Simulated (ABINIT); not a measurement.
## What self-consistency adds to GW gaps

Aim: the change of gap from eigenvalue and quasiparticle self-consistency over a set of crystals.

Gaps and energies not marked as measured are computed: ABINIT 10.8.3, plane waves, norm-conserving files.

The database entry behind the starting cell differs from later determinations by our own check (an axis about 0.4 % short against later determinations), so it need not match the best structure at ambient conditions.

## (1) Method

Loops that did not settle are left out of this table. Each loop was run until the gap settled to 0.01 to 0.02 eV. evGW0 updates the levels in G alone, evGW those in G and W, QSGW levels and orbitals. Where a scheme ran at other bands or cutoff, its change from its own G0W0 step is added to the G0W0 column.

One of the inputs, for NaCl (Fm-3m):

```
acell 3*1.0 Angstrom
rprim 
  0.000000000000 2.810000000000 2.810000000000
  2.810000000000 0.000000000000 2.810000000000
  2.810000000000 2.810000000000 0.000000000000
ntypat 2
znucl 11 17
natom 2
typat 1 2
xred 
  0.000000000000 0.000000000000 0.000000000000
  0.500000000000 0.500000000000 0.500000000000
pp_dirpath "pseudos"
pseudos "Na.upf, Cl.upf"
ecut 38
ngkpt 4 4 4
nshiftk 1
shiftk 0 0 0
kptopt 1
chksymbreak 0
istwfk *1
occopt 1
irdwfk 1
optdriver 4
nband 37
gwcalctyp 0
ecutsigx 38
symsigma 1
nkptgw 1
kptgw 
  0.0000000000 0.0000000000 0.0000000000
bdgw 
  6 12
ecuteps 3.9
irdscr 1
ppmodel 1
indata_prefix "in"
outdata_prefix "out"
tmpdata_prefix "tmp"
```

## (2) The crystals

```
        crystal  space group  atoms  Å³/atom  start   mesh  bands  screening cutoff (eV)
   NaCl (Fm-3m)        Fm-3m      2     22.2    PBE  4×4×4     37                  106.1
MgH2 (P4_2/mnm)     P4_2/mnm      6     10.3    PBE  4×4×4     83                  108.8
   PtSeS (P3m1)         P3m1      3     21.2    LDA  3×3×2     50                   87.1
    GaN (F-43m)        F-43m      2     11.4    LDA  4×4×4     30                  108.8
    MgO2 (R-3m)         R-3m      3     10.4    LDA  4×4×4     48                  130.6
   AgCl (Pm-3m)        Pm-3m      2     20.2    LDA  4×4×4     62                  130.6
```

## (3) Gaps on the mesh

In eV.

```
        crystal  start  G0W0  evGW0  evGW  QSGW
   NaCl (Fm-3m)   5.15  7.91   8.30  9.07  9.38
MgH2 (P4_2/mnm)   3.90  5.85   6.19  6.76  6.97
   PtSeS (P3m1)   0.39  1.10   1.18  1.27  1.00
    GaN (F-43m)   1.75  2.82   2.98  3.29  3.43
    MgO2 (R-3m)   2.14  5.02   5.52  6.53  6.84
   AgCl (Pm-3m)   0.27  1.70   1.92  2.40  2.72
```

## (4) Differences

```
treatment  crystals  mean change from G0W0 (eV)  least   most  mean change (% of the gap)
    evGW0         6                       +0.28  +0.07  +0.50                          +8
     evGW         6                       +0.82  +0.16  +1.50                         +22
     QSGW         6                       +0.99  −0.10  +1.81                         +24
```

## (5) What came out

```
crystals           : 6
nearest to G0W0    : evGW0, +0.28 eV on average
farthest from G0W0 : QSGW, +0.99 eV on average
```

**Reading.** Against G0W0 the mean changes are +0.28 eV (evGW0), +0.82 eV (evGW) and +0.99 eV (QSGW). Updating W usually weakens the screening, since the gap it sees is wider. Relative to its gap, AgCl (Pm-3m) responds most to QSGW: +1.01 eV on 1.70 eV. Vertex terms are left out. In the updated screening the q = 0 part is built from Kohn-Sham bands under a rigid shift, the other q from the quasiparticle levels. For PtSeS: with d states at the gap, one-shot GW leans hard on its start. For AgCl, GaN and PtSeS: the many-body steps are scalar-relativistic: spin-orbit coupling is not in them. For PtSeS: the runs have no spin polarisation. For a closed low-spin shell that is the natural state; where a d or f shell is open it is a constraint, and the gap is then not the crystal's own.

Measured cost of this study's runs, whether or not they are used above (ABINIT), on shared hosts:

| run | level | formula | atoms | k-mesh | cutoff | bands | screening cutoff | frequencies | hardware | runs | wall time |
| --- | --- | --- | --- | --- | --- | --- | --- | --- | --- | --- | --- |
| SCF | LDA | AgCl; GaN | 2 | 6×6×6 to 8×8×8 | 39 Ha to 45 Ha | – | – | – | 4 MPI ranks of Arm Neoverse V2 | 2 | 8.7 to 13 s each |
| bands | LDA | AgCl; GaN | 2 | – | 39 Ha to 45 Ha | – | – | – | 4 MPI ranks of Arm Neoverse V2 | 2 | 10 to 11 s each |
| states at fixed density | LDA | AgCl; GaN | 2 | 4×4×4 | 39 Ha to 45 Ha | 34 to 47 | – | – | 4 MPI ranks of Arm Neoverse V2 | 2 | 4.6 to 8.4 s each |
| screening | LDA | AgCl; GaN | 2 | 4×4×4 | 39 Ha to 45 Ha | 30 to 43 | 4 Ha | plasmon pole | 4 MPI ranks of Arm Neoverse V2 | 2 | 4.7 to 8.1 s each |
| G0W0 self-energy | LDA | AgCl; GaN | 2 | 4×4×4 | 39 Ha to 45 Ha | 30 to 43 | 4 Ha | plasmon pole | 4 MPI ranks of Arm Neoverse V2 | 2 | 2.6 to 3.2 s each |
| QSGW self-energy, one cycle | LDA | AgCl; GaN | 2 | 4×4×4 | 39 Ha to 45 Ha | 30 to 43 | 4 Ha | plasmon pole | 4 MPI ranks of Arm Neoverse V2 | 10 | 32 s to 1.7 min each |
| screening, one cycle | LDA | AgCl; GaN | 2 | 4×4×4 | 39 Ha to 45 Ha | 30 to 43 | 4 Ha | plasmon pole | 4 MPI ranks of Arm Neoverse V2 | 16 | 2.4 to 7.1 s each |
| SCF | LDA | AgCl; PtSeS | 2 to 3 | 6×6×4 to 6×6×6 | 39 Ha to 48 Ha | – | – | – | 4 MPI ranks of Arm Neoverse V1 | 2 | 11 to 80 s each |
| bands | LDA | AgCl; PtSeS | 2 to 3 | – | 39 Ha to 48 Ha | – | – | – | 4 MPI ranks of Arm Neoverse V1 | 2 | 14 s to 1.7 min each |
| states at fixed density | LDA | AgCl; PtSeS | 2 to 3 | 3×3×2 to 4×4×4 | 39 Ha to 48 Ha | 54 to 68 | – | – | 4 MPI ranks of Arm Neoverse V1 | 2 | 15 to 27 s each |
| screening | LDA | AgCl; PtSeS | 2 to 3 | 3×3×2 to 4×4×4 | 39 Ha to 48 Ha | 50 to 62 | 3.2 Ha to 4.8 Ha | plasmon pole | 4 MPI ranks of Arm Neoverse V1 | 2 | 12 to 14 s each |
| G0W0 self-energy | LDA | AgCl; PtSeS | 2 to 3 | 3×3×2 to 4×4×4 | 39 Ha to 48 Ha | 50 to 62 | 3.2 Ha to 4.8 Ha | plasmon pole | 4 MPI ranks of Arm Neoverse V1 | 2 | 5 to 5.4 s each |
| evGW0 self-energy, one cycle | LDA | AgCl | 2 | 4×4×4 | 39 Ha | 62 | 4.8 Ha | plasmon pole | 4 MPI ranks of Arm Neoverse V1 | 4 | 2.3 min each |
| screening, one cycle | LDA | AgCl; PtSeS | 2 to 3 | 3×3×2 to 4×4×4 | 39 Ha to 48 Ha | 50 to 62 | 3.2 Ha to 4.8 Ha | plasmon pole | 4 MPI ranks of Arm Neoverse V1 | 20 | 4.6 to 13 s each |
| evGW self-energy, one cycle | LDA | AgCl | 2 | 4×4×4 | 39 Ha | 62 | 4.8 Ha | plasmon pole | 4 MPI ranks of Arm Neoverse V1 | 4 | 2.3 min each |
| SCF | LDA | MgO2 | 3 | 8×8×8 | 38 Ha | – | – | – | 8 MPI ranks of Arm Neoverse V1 | 1 | 20 s |
| bands | LDA | MgO2 | 3 | – | 38 Ha | – | – | – | 8 MPI ranks of Arm Neoverse V1 | 1 | 8.6 s |
| states at fixed density | LDA | MgO2 | 3 | 4×4×4 | 38 Ha | 38 | – | – | 8 MPI ranks of Arm Neoverse V1 | 1 | 5.7 s |
| screening | LDA | MgO2 | 3 | 4×4×4 | 38 Ha | 34 | 4 Ha | plasmon pole | 8 MPI ranks of Arm Neoverse V1 | 1 | 6.9 s |
| G0W0 self-energy | LDA | MgO2 | 3 | 4×4×4 | 38 Ha | 34 | 4 Ha | plasmon pole | 8 MPI ranks of Arm Neoverse V1 | 1 | 2.7 s |
| QSGW self-energy, one cycle | LDA | MgO2 | 3 | 4×4×4 | 38 Ha | 34 | 4 Ha | plasmon pole | 8 MPI ranks of Arm Neoverse V1 | 5 | 44 to 45 s each |
| screening, one cycle | LDA | MgO2 | 3 | 4×4×4 | 38 Ha | 34 | 4 Ha | plasmon pole | 8 MPI ranks of Arm Neoverse V1 | 8 | 2.5 to 6.7 s each |
| SCF | LDA | MgO2 | 3 | 8×8×8 | 38 Ha | – | – | – | 8 MPI ranks of Intel Xeon Platinum 8375C at 2.90GHz (Ice Lake) | 1 | 37 s |
| bands | LDA | MgO2 | 3 | – | 38 Ha | – | – | – | 8 MPI ranks of Intel Xeon Platinum 8375C at 2.90GHz (Ice Lake) | 1 | 17 s |
| states at fixed density | LDA | MgO2 | 3 | 4×4×4 | 38 Ha | 52 | – | – | 8 MPI ranks of Intel Xeon Platinum 8375C at 2.90GHz (Ice Lake) | 1 | 14 s |
| screening | LDA | MgO2 | 3 | 4×4×4 | 38 Ha | 48 | 4.8 Ha | plasmon pole | 8 MPI ranks of Intel Xeon Platinum 8375C at 2.90GHz (Ice Lake) | 1 | 30 s |
| G0W0 self-energy | LDA | MgO2 | 3 | 4×4×4 | 38 Ha | 48 | 4.8 Ha | plasmon pole | 8 MPI ranks of Intel Xeon Platinum 8375C at 2.90GHz (Ice Lake) | 1 | 6.7 s |
| evGW0 self-energy, one cycle | LDA | MgO2 | 3 | 4×4×4 | 38 Ha | 48 | 4.8 Ha | plasmon pole | 8 MPI ranks of Intel Xeon Platinum 8375C at 2.90GHz (Ice Lake) | 3 | 50 to 68 s each |
| screening, one cycle | LDA | MgO2 | 3 | 4×4×4 | 38 Ha | 48 | 4.8 Ha | plasmon pole | 8 MPI ranks of Intel Xeon Platinum 8375C at 2.90GHz (Ice Lake) | 8 | 6.2 to 20 s each |
| evGW self-energy, one cycle | LDA | MgO2 | 3 | 4×4×4 | 38 Ha | 48 | 4.8 Ha | plasmon pole | 8 MPI ranks of Intel Xeon Platinum 8375C at 2.90GHz (Ice Lake) | 4 | 59 s to 1.8 min each |
| SCF | LDA | GaN | 2 | 8×8×8 | 45 Ha | – | – | – | 8 MPI ranks of Arm Neoverse V2 | 2 | 7.1 to 7.6 s each |
| bands | LDA | GaN | 2 | – | 45 Ha | – | – | – | 8 MPI ranks of Arm Neoverse V2 | 2 | 6 to 6.3 s each |
| states at fixed density | LDA | GaN | 2 | 4×4×4 to 6×6×6 | 45 Ha | 89 to 131 | – | – | 8 MPI ranks of Arm Neoverse V2 | 2 | 11 to 22 s each |
| screening | LDA | GaN | 2 | 4×4×4 to 6×6×6 | 45 Ha | 81 to 123 | 8.3 Ha to 9 Ha | plasmon pole | 8 MPI ranks of Arm Neoverse V2 | 2 | 7.1 to 80 s each |
| G0W0 self-energy | LDA | GaN | 2 | 4×4×4 to 6×6×6 | 45 Ha | 81 to 123 | 8.3 Ha to 9 Ha | plasmon pole | 8 MPI ranks of Arm Neoverse V2 | 2 | 4.4 to 12 s each |
| QSGW self-energy, one cycle | LDA | GaN | 2 | 4×4×4 | 45 Ha | 81 | 8.3 Ha | plasmon pole | 8 MPI ranks of Arm Neoverse V2 | 6 | 45 to 50 s each |
| screening, one cycle | LDA | GaN | 2 | 4×4×4 to 6×6×6 | 45 Ha | 81 to 123 | 8.3 Ha to 9 Ha | plasmon pole | 8 MPI ranks of Arm Neoverse V2 | 15 | 2.7 to 81 s each |
| evGW0 self-energy, one cycle | LDA | GaN | 2 | 6×6×6 | 45 Ha | 123 | 9 Ha | plasmon pole | 8 MPI ranks of Arm Neoverse V2 | 3 | 4.2 min each |
| evGW self-energy, one cycle | LDA | GaN | 2 | 6×6×6 | 45 Ha | 123 | 9 Ha | plasmon pole | 8 MPI ranks of Arm Neoverse V2 | 3 | 4.2 to 4.3 min each |
| SCF | LDA | PtSeS | 3 | 6×6×4 | 48 Ha | – | – | – | 4 MPI ranks of Intel Xeon Platinum 8259CL at 2.50GHz (Skylake/Cascade Lake) | 1 | 1.7 min |
| bands | LDA | PtSeS | 3 | – | 48 Ha | – | – | – | 4 MPI ranks of Intel Xeon Platinum 8259CL at 2.50GHz (Skylake/Cascade Lake) | 1 | 2.1 min |
| states at fixed density | LDA | PtSeS | 3 | 3×3×2 | 48 Ha | 72 | – | – | 4 MPI ranks of Intel Xeon Platinum 8259CL at 2.50GHz (Skylake/Cascade Lake) | 1 | 45 s |
| screening | LDA | PtSeS | 3 | 3×3×2 | 48 Ha | 66 | 3.9 Ha | plasmon pole | 4 MPI ranks of Intel Xeon Platinum 8259CL at 2.50GHz (Skylake/Cascade Lake) | 1 | 21 s |
| G0W0 self-energy | LDA | PtSeS | 3 | 3×3×2 | 48 Ha | 66 | 3.9 Ha | plasmon pole | 4 MPI ranks of Intel Xeon Platinum 8259CL at 2.50GHz (Skylake/Cascade Lake) | 1 | 7.7 s |
| evGW0 self-energy, one cycle | LDA | PtSeS | 3 | 3×3×2 | 48 Ha | 66 | 3.9 Ha | plasmon pole | 4 MPI ranks of Intel Xeon Platinum 8259CL at 2.50GHz (Skylake/Cascade Lake) | 4 | 37 to 38 s each |
| screening, one cycle | LDA | PtSeS | 3 | 3×3×2 | 48 Ha | 66 | 3.9 Ha | plasmon pole | 4 MPI ranks of Intel Xeon Platinum 8259CL at 2.50GHz (Skylake/Cascade Lake) | 4 | 12 to 13 s each |
| evGW self-energy, one cycle | LDA | PtSeS | 3 | 3×3×2 | 48 Ha | 66 | 3.9 Ha | plasmon pole | 4 MPI ranks of Intel Xeon Platinum 8259CL at 2.50GHz (Skylake/Cascade Lake) | 2 | 37 s each |
| QSGW self-energy, one cycle | LDA | PtSeS | 3 | 3×3×2 | 48 Ha | 50 | 3.2 Ha | plasmon pole | 4 MPI ranks of Arm Neoverse V1 | 7 | 28 to 30 s each |
| SCF | PBE | MgH2 | 6 | 4×4×6 | 38 Ha | – | – | – | 8 MPI ranks of Arm Neoverse V1 | 1 | 7.6 s |
| bands | PBE | MgH2 | 6 | – | 38 Ha | – | – | – | 8 MPI ranks of Arm Neoverse V1 | 1 | 9.5 s |
| states at fixed density | PBE | MgH2 | 6 | 4×4×4 | 38 Ha | 135 | – | – | 8 MPI ranks of Arm Neoverse V1 | 1 | 3.1 min |
| screening | PBE | MgH2 | 6 | 4×4×4 | 38 Ha | 127 | 4.8 Ha | plasmon pole | 8 MPI ranks of Arm Neoverse V1 | 1 | 67 s |
| G0W0 self-energy | PBE | MgH2 | 6 | 4×4×4 | 38 Ha | 127 | 4.8 Ha | plasmon pole | 8 MPI ranks of Arm Neoverse V1 | 1 | 17 s |
| evGW0 self-energy, one cycle | PBE | MgH2 | 6 | 4×4×4 | 38 Ha | 127 | 4.8 Ha | plasmon pole | 8 MPI ranks of Arm Neoverse V1 | 4 | 3.3 min each |
| screening, one cycle | PBE | MgH2 | 6 | 4×4×4 | 38 Ha | 127 | 4.8 Ha | plasmon pole | 8 MPI ranks of Arm Neoverse V1 | 6 | 8.4 to 63 s each |
| evGW self-energy, one cycle | PBE | MgH2 | 6 | 4×4×4 | 38 Ha | 127 | 4.8 Ha | plasmon pole | 8 MPI ranks of Arm Neoverse V1 | 3 | 3.3 min each |
| SCF | PBE | MgH2 | 6 | 4×4×6 | 38 Ha | – | – | – | 8 MPI ranks of Arm Neoverse V2 | 1 | 6.7 s |
| bands | PBE | MgH2 | 6 | – | 38 Ha | – | – | – | 8 MPI ranks of Arm Neoverse V2 | 1 | 7.9 s |
| states at fixed density | PBE | MgH2 | 6 | 4×4×4 | 38 Ha | 91 | – | – | 8 MPI ranks of Arm Neoverse V2 | 1 | 20 s |
| screening | PBE | MgH2 | 6 | 4×4×4 | 38 Ha | 83 | 4 Ha | plasmon pole | 8 MPI ranks of Arm Neoverse V2 | 1 | 30 s |
| G0W0 self-energy | PBE | MgH2 | 6 | 4×4×4 | 38 Ha | 83 | 4 Ha | plasmon pole | 8 MPI ranks of Arm Neoverse V2 | 1 | 8.3 s |
| QSGW self-energy, one cycle | PBE | MgH2 | 6 | 4×4×4 | 38 Ha | 83 | 4 Ha | plasmon pole | 8 MPI ranks of Arm Neoverse V2 | 5 | 82 to 84 s each |
| screening, one cycle | PBE | MgH2 | 6 | 4×4×4 | 38 Ha | 83 | 4 Ha | plasmon pole | 8 MPI ranks of Arm Neoverse V2 | 8 | 4.9 to 28 s each |
| SCF | PBE | NaCl | 2 | 6×6×6 | 38 Ha | – | – | – | 8 MPI ranks of AMD EPYC 9R45 (Zen 5) | 2 | 3.3 to 3.5 s each |
| bands | PBE | NaCl | 2 | – | 38 Ha | – | – | – | 8 MPI ranks of AMD EPYC 9R45 (Zen 5) | 2 | 4.7 to 5.1 s each |
| states at fixed density | PBE | NaCl | 2 | 4×4×4 to 6×6×6 | 38 Ha | 88 to 132 | – | – | 8 MPI ranks of AMD EPYC 9R45 (Zen 5) | 2 | 6.1 to 26 s each |
| screening | PBE | NaCl | 2 | 4×4×4 to 6×6×6 | 38 Ha | 80 to 124 | 5 Ha to 6 Ha | plasmon pole | 8 MPI ranks of AMD EPYC 9R45 (Zen 5) | 2 | 4.8 to 34 s each |
| G0W0 self-energy | PBE | NaCl | 2 | 4×4×4 to 6×6×6 | 38 Ha | 80 to 124 | 5 Ha to 6 Ha | plasmon pole | 8 MPI ranks of AMD EPYC 9R45 (Zen 5) | 2 | 2.7 to 4.2 s each |
| QSGW self-energy, one cycle | PBE | NaCl | 2 | 4×4×4 | 38 Ha | 80 | 5 Ha | plasmon pole | 8 MPI ranks of AMD EPYC 9R45 (Zen 5) | 7 | 78 to 80 s each |
| screening, one cycle | PBE | NaCl | 2 | 4×4×4 to 6×6×6 | 38 Ha | 80 to 124 | 5 Ha to 6 Ha | plasmon pole | 8 MPI ranks of AMD EPYC 9R45 (Zen 5) | 16 | 2.3 to 38 s each |
| evGW0 self-energy, one cycle | PBE | NaCl | 2 | 6×6×6 | 38 Ha | 124 | 6 Ha | plasmon pole | 8 MPI ranks of AMD EPYC 9R45 (Zen 5) | 4 | 11 min each |
| evGW self-energy, one cycle | PBE | NaCl | 2 | 6×6×6 | 38 Ha | 124 | 6 Ha | plasmon pole | 8 MPI ranks of AMD EPYC 9R45 (Zen 5) | 1 | 12 min |
| SCF | PBE | NaCl | 2 | 6×6×6 | 38 Ha | – | – | – | 4 MPI ranks of Arm Neoverse V2 | 1 | 7.7 s |
| bands | PBE | NaCl | 2 | – | 38 Ha | – | – | – | 4 MPI ranks of Arm Neoverse V2 | 1 | 11 s |
| states at fixed density | PBE | NaCl | 2 | 4×4×4 | 38 Ha | 41 | – | – | 4 MPI ranks of Arm Neoverse V2 | 1 | 6.5 s |
| screening | PBE | NaCl | 2 | 4×4×4 | 38 Ha | 37 | 3.9 Ha | plasmon pole | 4 MPI ranks of Arm Neoverse V2 | 1 | 5.5 s |
| G0W0 self-energy | PBE | NaCl | 2 | 4×4×4 | 38 Ha | 37 | 3.9 Ha | plasmon pole | 4 MPI ranks of Arm Neoverse V2 | 1 | 2.6 s |
| evGW0 self-energy, one cycle | PBE | NaCl | 2 | 4×4×4 | 38 Ha | 37 | 3.9 Ha | plasmon pole | 4 MPI ranks of Arm Neoverse V2 | 4 | 44 to 45 s each |
| screening, one cycle | PBE | NaCl | 2 | 4×4×4 | 38 Ha | 37 | 3.9 Ha | plasmon pole | 4 MPI ranks of Arm Neoverse V2 | 7 | 2.5 to 5.2 s each |
| evGW self-energy, one cycle | PBE | NaCl | 2 | 4×4×4 | 38 Ha | 37 | 3.9 Ha | plasmon pole | 4 MPI ranks of Arm Neoverse V2 | 4 | 45 to 47 s each |

Each time is that of one step. Some steps read the files of earlier runs, which need not all be listed here.

[Logs are printed without paths, hosts, clocks, repeated set-up lines and the standing remarks that a program may print on its own settings, such as how far it seeks lower states.]

[Left out beforehand: crystals with runaway screening, known faults of the files or negative or very small gaps, and measured values struck by readers.]

[Hosts, paths, dates, database ids (printed as entryN), source tags and the programs' standing remarks are cut or masked in the printed files.]
